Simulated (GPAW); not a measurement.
# How GaN absorbs and reflects light

Aim: the dielectric function of GaN, and the optical constants that follow from it.

Calculated with GPAW 26.7.0; DFT, LDA, plane-wave PAW (GPAW data sets), scalar-relativistic, RPA, optical limit.

## (1) Starting point

The structure is cubic, space group F-43m (No. 216). The conventional cell has a = 4.507 Å, b = 4.507 Å, c = 4.507 Å, α = 90.00°, β = 90.00°, γ = 90.00°. Nearest to Ga lie 4 N at 1.95 Å. Nearest to N lie 4 Ga at 1.95 Å. Farther neighbours and most contacts between anions are not listed.

As a file:

```xyz
2
Lattice="0.0000 2.2535 2.2535 2.2535 0.0000 2.2535 2.2535 2.2535 0.0000" Properties=species:S:1:pos:R:3 pbc="T T T"
Ga    0.0000    0.0000    0.0000
N     1.1268    1.1268    1.1268
```

## (2) Bands for the response

The response needs many more empty bands than the density does.

This step: DFT, LDA, plane-wave PAW (GPAW data sets), scalar-relativistic, bands at fixed density (GPAW 26.7.0).

Contents of nscf.py:

```python
from ase.dft.bandgap import bandgap
from gpaw import GPAW, FermiDirac

calc = GPAW('gs.gpw').fixed_density(kpts={'size': (13, 13, 13), 'gamma': True}, nbands=24, convergence={'bands': 18},
                                    occupations=FermiDirac(0.001), txt='nscf.txt')
print('gap (eV)', bandgap(calc, output=None)[0])
print('direct gap (eV)', bandgap(calc, direct=True, output=None)[0])
print('top band over the Fermi level (eV)', min(calc.get_eigenvalues(kpt=k)[17] for k in range(len(calc.get_ibz_k_points()))) - calc.get_fermi_level())
calc.write('full.gpw', mode='all')
```

Started as:

```sh
OMP_NUM_THREADS=1 python nscf.py
```

Numbers of over 12 decimals in the logs are rounded to 6 here.

Output:

```text
Diagonalizing LCAO Hamiltonian
Converting LCAO to pw mode
convergence criteria:
- Maximum integral of absolute [eigenst]ate change: 4e-08 eV^2 / valence electron
maximum number of iterations: 150

SCF iterations
|iter     |      energy | eigst |  dens |
|iter:   1||             | +3.09 |       |
|iter:   2||             | +1.15 |       |
|iter:   3||             | -1.70 |       |
|iter:   4||             | -3.74 |       |
|iter:   5||             | -6.12 |       |
|iter:   6||             | -7.28 |       |
|iter:   7||             | -8.23c|       |
SCF steps: 7
  __  _  _
 | _ |_)|_||  |
 |__||  | ||/\| - 26.7.0

Versions:
  Python: 3.12.14
  ASE:    3.29.0
  Numpy:  2.5.5
  Scipy:  1.18.1
  Libxc:  7.0.0

Input parameters:
  mode=PW(ecut=500.0),
  convergence={'bands': 18},
  gpts=array([18, 18, 18]),
  kpts=MonkhorstPack(size=(13, 13, 13), gamma=True),
  maxiter=150,
  nbands=24,
  occupations=Occupations(name='fermi-dirac', width=0.001, fixmagmom=False),
  parallel={},
  xc=XC(name='LDA')

--- standard output ---
gap (eV) 1.743179
direct gap (eV) 1.743179
top band over the Fermi level (eV) 28.197216
```

Run time: 16 s. Hardware: 1 thread of Arm Neoverse V2, shared host; peak memory 0.16 GiB.

Read-outs, printed or worked out from the files:

```
gap on the k-mesh      : 1.743 eV
direct gap on the mesh : 1.743 eV
```

## (3) Dielectric function, RPA

Local fields let the induced charge screen the field inside the cell, which as a rule lowers ε, most along directions where the density is uneven.

This step: DFT, LDA, plane-wave PAW (GPAW data sets), scalar-relativistic, RPA, optical limit (GPAW 26.7.0).

Contents of df.py:

```python
from gpaw.response.df import DielectricFunction

df = DielectricFunction('full.gpw', frequencies={'type': 'nonlinear', 'domega0': 0.03, 'omega2': 8},
                        ecut=50,
                        eta=0.15,
                        nbands=18,
                        txt='df.txt')
for direction in ['x', 'z']:
    df.get_dielectric_function(xc='RPA', direction=direction, filename=f'df_{direction}.csv')
```

Started as:

```sh
OMP_NUM_THREADS=1 python df.py
```

Output:

```text
Using integrator: PointIntegrator
NonLinearFrequencyDescriptor(from 0.000 to 49.084 eV, 463 points)
Nonperiodic BCs:  [False False False]
Using integrator: PointIntegrator
NonLinearFrequencyDescriptor(from 0.000 to 49.084 eV, 463 points)
Nonperiodic BCs:  [False False False]

Calculating chi0 body with:
    Ground state adapter containing:
    Number of spins: 1
    Number of kpoints: 2197
    Number of irreducible kpoints: 84
    Number of completely occupied states: 4
    Number of partially occupied states: 4

    Linear response parametrization:
    q_c: [0.0, 0.0, 0.0]
    Number of frequency points: 463
    Planewave cutoff: 50.0
    Number of bands: 18
    Number of planewaves: 15
    Broadening (eta): 0.15

Integrating chi0 body.

Symmetries of q_c:
    Direct symmetries (Uq -> q): 24
    Indirect symmetries (TUq -> q): 24
In total 48 allowed symmetries.

84 groups of equivalent kpoints. 96.176604% reduction.

Integral kind: spectral function

Calculating chi0 optical extensions with:
    Ground state adapter containing:
    Number of spins: 1
    Number of kpoints: 2197
    Number of irreducible kpoints: 84
    Number of completely occupied states: 4
    Number of partially occupied states: 4

    Linear response parametrization:
    Number of frequency points: 463
    Planewave cutoff: 50.0
    Number of bands: 18
    Number of planewaves: 15
    Broadening (eta): 0.15
Integrating chi0 head and wings.

Symmetries of q_c:
    Direct symmetries (Uq -> q): 24
    Indirect symmetries (TUq -> q): 24
In total 48 allowed symmetries.

84 groups of equivalent kpoints. 96.176604% reduction.

Integral kind: spectral function wings
```

It took 3.2 s on 1 thread; peak memory 0.2 GiB.

Numbers from this step:

| Item | Value |
| --- | --- |
| electronic dielectric constant ε∞, mean over x, y and z (by symmetry where fewer were run) | 5.892 |
| main peak of Im epsilon, first axis | 7.097 eV |

Some rows of df_x.csv (energy; Re and Im without local fields; Re and Im with them):

```text
0.000000, 6.079118, 0.000000, 5.891678, 0.000000
0.429336, 6.115784, 0.026570, 5.928757, 0.026889
0.878195, 6.245573, 0.065258, 6.060281, 0.066259
1.347938, 6.558463, 0.175981, 6.378854, 0.179857
1.840057, 6.455281, 0.692305, 6.267780, 0.712559
2.356191, 7.319371, 1.644728, 7.158040, 1.696727
2.898142, 6.646333, 1.261491, 6.441471, 1.312809
3.467895, 7.114584, 2.310120, 6.899679, 2.416474
4.067647, 6.594241, 1.675493, 6.286391, 1.751118
4.699832, 7.153970, 2.786128, 6.785707, 2.921874
5.367152, 7.815824, 4.532704, 7.313531, 4.720539
6.072622, 6.872576, 7.434529, 6.047415, 7.475453
6.819608, 4.508946, 8.199993, 3.851768, 7.848534
7.611886, 2.389417, 7.504620, 1.717872, 6.921662
8.453705, 2.738602, 3.515921, 1.613838, 2.888957
9.349861, 1.249605, 6.890981, 1.331403, 5.346954
10.305790, -0.361005, 5.234465, 0.202327, 4.174892
11.327680, -1.058002, 6.073459, 0.412280, 5.036136
12.422601, -2.871789, 3.145162, -2.158612, 3.815308
13.598673, -2.035681, 1.653518, -1.869082, 1.998453
```

Values under the direct gap are tails of Lorentzian lines. The Im ε, E ∥ x or z by photon energy; read off at these points:

photon energy (eV), Im ε, E ∥ x or z and a bar:
```
    0.000       0.00 
    0.250       0.02 
    0.500       0.03 
    0.750       0.05 
    1.000       0.08 
    1.250       0.14 #
    1.500       0.31 #
    1.750       0.86 ###
    2.000       0.51 ##
    2.250       1.00 ####
    2.500       1.78 #######
    2.750       1.50 ######
    3.000       1.53 ######
    3.250       1.48 ######
    3.500       2.52 #########
    3.750       2.24 ########
    4.000       1.95 #######
    4.250       1.94 #######
    4.500       3.07 ###########
    4.750       2.97 ###########
    5.000       2.95 ###########
    5.250       4.14 ###############
    5.466       4.91 ##################
    5.500       4.77 ##################
    5.750       4.54 #################
    6.000       7.30 ###########################
    6.073       7.47 ############################
    6.250       6.53 ########################
    6.500       7.10 ###########################
    6.750       7.87 #############################
    7.000       7.90 #############################
    7.097       8.03 ##############################
    7.250       7.30 ###########################
    7.500       6.46 ########################
    7.750       6.85 ##########################
    8.000       5.40 ####################
    8.250       3.71 ##############
    8.500       2.98 ###########
    8.750       4.60 #################
    9.000       5.61 #####################
    9.250       5.43 ####################
    9.500       5.57 #####################
    9.750       5.61 #####################
   10.000       4.37 ################
   10.250       4.23 ################
   10.500       3.80 ##############
   10.750       4.20 ################
   11.000       4.39 ################
   11.250       4.94 ##################
   11.500       4.99 ###################
   11.710       5.33 ####################
   11.750       5.31 ####################
   12.000       5.03 ###################
   12.250       4.57 #################
   12.500       3.54 #############
   12.750       3.31 ############
   13.000       3.09 ############
   13.250       2.82 ###########
   13.500       2.18 ########
   13.750       1.93 #######
```

Re ε, E ∥ x or z against photon energy:

```csv
photon energy (eV),"Re ε, E ∥ x or z"
0.0,5.89
0.5,5.94
1.0,6.12
1.5,6.56
2.0,6.52
2.5,6.22
3.0,6.57
3.5,6.79
4.0,6.20
4.5,6.87
5.0,7.03
5.5,6.54
6.0,6.94
6.5,5.63
7.0,3.23
7.5,1.83
8.0,-0.515
8.5,2.02
9.0,2.11
9.5,1.09
10.0,-0.180
10.5,0.378
11.0,0.798
11.5,0.165
12.0,-1.14
12.5,-2.07
13.0,-1.91
13.5,-2.04
```

Values under the direct gap are tails of Lorentzian lines. Im ε, E ∥ x or z against photon energy; read off at these points:

```csv
photon energy (eV),without local fields,with local fields
0.00,0,0
0.50,0.0315,0.0319
1.00,0.0813,0.0826
1.50,0.304,0.311
2.00,0.494,0.508
2.50,1.72,1.78
3.00,1.46,1.53
3.50,2.41,2.52
4.00,1.86,1.95
4.50,2.92,3.07
5.00,2.82,2.95
5.50,4.60,4.77
6.00,7.23,7.30
6.07,7.43,7.47
6.50,7.46,7.10
7.00,8.35,7.90
7.10,8.58,8.03
7.50,6.94,6.46
7.67,7.65,7.05
8.00,5.84,5.40
8.50,3.72,2.98
9.00,7.48,5.61
9.50,7.14,5.57
10.00,5.28,4.37
10.50,4.72,3.80
11.00,5.61,4.39
11.25,6.15,4.94
11.50,5.77,4.99
12.00,4.69,5.03
12.50,2.94,3.54
13.00,2.58,3.09
13.50,1.77,2.18
```

The reflectivity at normal incidence, E ∥ x or z has structure finer than the step of the table below, so its rows give means over 0.5 eV, whole bins alone (the curve runs from 0 to 14.0 eV). Peaks (eV: height): 7.97: 34.9, 9.89: 32.7, 12.42: 43.7, 13.51: 48.7.

The reflectivity at normal incidence, E ∥ x or z by photon energy; means over each step:

```csv
photon energy (eV),"reflectivity at normal incidence, E ∥ x or z (%)"
0.5,17.5
1.0,18.0
1.5,19.2
2.0,19.5
2.5,20.1
3.0,19.7
3.5,21.1
4.0,19.9
4.5,22.6
5.0,23.5
5.5,25.6
6.0,29.8
6.5,30.0
7.0,32.8
7.5,31.7
8.0,32.0
8.5,19.0
9.0,26.3
9.5,28.9
10.0,29.9
10.5,25.1
11.0,25.8
11.5,30.7
12.0,37.5
12.5,42.3
13.0,42.4
13.5,47.2
```

Refractive index n and extinction k against photon energy:

```csv
photon energy (eV),n,k
0.0,2.43,0
0.5,2.44,0.00654
1.0,2.47,0.0167
1.5,2.56,0.0608
2.0,2.56,0.0994
2.5,2.52,0.354
3.0,2.58,0.296
3.5,2.65,0.475
4.0,2.52,0.387
4.5,2.68,0.573
5.0,2.71,0.546
5.5,2.70,0.882
6.0,2.92,1.25
6.5,2.71,1.31
7.0,2.43,1.63
7.5,2.07,1.56
8.0,1.57,1.72
8.5,1.68,0.891
9.0,2.01,1.39
9.5,1.84,1.51
10.0,1.45,1.51
10.5,1.45,1.31
11.0,1.62,1.35
11.5,1.61,1.55
12.0,1.42,1.77
12.5,1.01,1.76
13.0,0.929,1.67
13.5,0.689,1.58
```

Optical constants at common wavelengths, from n + ik = √ε:

```csv
wavelength (nm),n,k,R (%),1/α
1064,2.49,0.023,18.3,3.7 µm
633,2.54,0.103,19.0,489 nm
532,2.70,0.279,21.6,151 nm
405,2.57,0.313,19.9,103 nm
308,2.52,0.375,19.5,65 nm
248,2.71,0.546,22.9,36 nm
193,2.68,1.248,29.0,12 nm
```

Below the direct gap, k and the depth come from the tails of the Lorentzian lines, not from transitions.

Rows near the edge hang on the gap, which this functional as a rule makes too small, and phonon-assisted absorption is left out.

## (4) Outcome

* electronic dielectric constant ε∞, mean over x, y and z (by symmetry where fewer were run) (RPA): 5.89
* main peak of Im epsilon, first axis: 7.10 eV

What this shows: At this level (LDA, RPA) GaN has ε∞ = 5.89 and n = 2.46 at 1550 nm, and Im ε peaks at 7.1 eV. On the mesh the gap is 1.74 eV and the least direct gap 1.74 eV. Local fields change the static value along x from 6.08 to 5.89 (-3 %). Distinct maxima of Im ε, read by a parabola through the highest points, lie at 6.06 eV (7.5), 7.10 eV (8.0), 7.67 eV (7.1) and 9.05 eV (5.7). Excitons and phonon-assisted transitions are missing; LDA gaps are as a rule too small, which pulls the onset down and ε∞ up. The sum runs over mesh points, so small or evenly spaced maxima can still be ripples of the mesh.

[Machine, clock and banner lines and Python warnings are left out of the logs.]

[Logs are printed without paths, hosts, clocks, repeated set-up lines and the standing remarks that a program may print on its own settings, such as how far it seeks lower states.]

[Hosts, paths, dates, database ids (printed as entryN), source tags and the programs' standing remarks are cut or masked in the printed files.]
